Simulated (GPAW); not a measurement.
Computed Nb L₃ edges (GPAW, LDA, excited-electron core hole (neutral cell), supercells with 5.4 to 7.1 Å between holes, Gaussian full width 1.66 eV up to 4 eV, rising linearly to 3.5 eV at 25 eV) of these absorbers are given in random order:
A. NbRu (C2/m): 4 Ru at 2.68 Å, 4 Nb at 2.85 Å, 4 Ru at 3.14 to 3.15 Å and 2 Nb at 3.27 Å (14-fold, site symmetry 2/m)
B. NbRu (Pm-3m): 8 Ru at 2.76 Å and 6 Nb at 3.18 Å (cube and octahedron, as in bcc, site symmetry m-3m)

Energy from each zero; mean of 1 over the first 20 eV.

```tsv
E (eV)	spectrum 1	spectrum 2
-2.0	0.02	0.01
-1.0	0.48	0.19
0.0	2.65	1.43
1.0	3.39	3.20
2.0	2.66	3.51
3.0	2.13	2.21
4.0	1.03	1.13
5.0	0.69	0.72
6.0	0.50	0.56
7.0	0.40	0.45
8.0	0.34	0.35
9.0	0.49	0.41
10.0	0.73	0.59
11.0	0.82	0.67
12.0	0.80	0.67
13.0	0.73	0.67
14.0	0.61	0.67
15.0	0.52	0.66
16.0	0.49	0.62
17.0	0.54	0.58
18.0	0.67	0.59
19.0	0.73	0.60
20.0	0.61	0.55
21.0	0.45	0.47
22.0	0.41	0.43
23.0	0.46	0.46
24.0	0.49	0.50
25.0	0.49	0.52
26.0	0.51	0.52
27.0	0.55	0.52
28.0	0.58	0.53
29.0	0.55	0.53
30.0	0.54	0.53
31.0	0.57	0.54
32.0	0.60	0.55
```

Which spectrum belongs to which crystal?

Spectrum 1 is B (maxima 0.6 eV (3.52) and 11.2 eV (0.82) above its zero). Spectrum 2 is A (maxima 1.6 eV (3.65) and 11.4 eV (0.68) above its zero). After the best relative shift (up to 4 eV allowed) the shapes differ by 14 % r.m.s. (of the curve's own r.m.s. level). Between 0 and 30 eV on the axis shown, they part most near 0.2 eV, where NbRu (Pm-3m) is higher by 1.3. The computed edges of the forms differ. How much of a difference is left by the finite cells wasn't tested for these crystals.

Only the L₃ part is meant: spin–orbit coupling of the core level isn't computed and the L₂ copy isn't added. The script folds with a Gaussian, whereas the core hole's own line is a Lorentzian, so the onset is too steep and the first peak too high. Lifetime broadening is put in by hand, and intensities beyond about 20 eV depend on it. Some cells keep the holes under 6.5 Å apart, so shapes are probably not fully converged. The structures are entries of the Crystallography Open Database and the Materials Project (computed), used as given.

Measured cost of this study's runs, whether or not they are used above (GPAW, LDA, NbRu, cutoff 430 eV), on shared hosts:

| run | atoms | k-mesh | spectrum's k-mesh | empty bands | core hole | hardware | wall time |
| --- | --- | --- | --- | --- | --- | --- | --- |
| SCF | 2 | 8×8×8 | – | – | – | 4 MPI ranks of Arm Neoverse V2 | 7.3 s |
| SCF | 18 | 4×4×4 | – | – | – | 4 MPI ranks of Arm Neoverse V2 | 3.2 min |
| core-level spectrum | 18 | 4×4×4 | 4×4×4 | 265 | XCH | 4 MPI ranks of Arm Neoverse V2 | 10 min |
| SCF | 6 | 6×6×5 | – | – | – | 4 MPI ranks of Arm Neoverse V2 | 24 s |
| SCF | 2 | 9×9×6 | – | – | – | 2 MPI ranks of Arm Neoverse N1 | 32 s |
| SCF | 8 | 6×6×6 | – | – | – | 2 MPI ranks of Arm Neoverse N1 | 5.6 min |
| core-level spectrum | 8 | 6×6×6 | 6×6×6 | 120 | XCH | 2 MPI ranks of Arm Neoverse N1 | 21 min |

[Logs are printed without paths, hosts, clocks, repeated set-up lines and the standing remarks that a program may print on its own settings, such as how far it seeks lower states.]

[Hosts, paths, dates, database ids (printed as entryN), source tags and the programs' standing remarks are cut or masked in the printed files.]
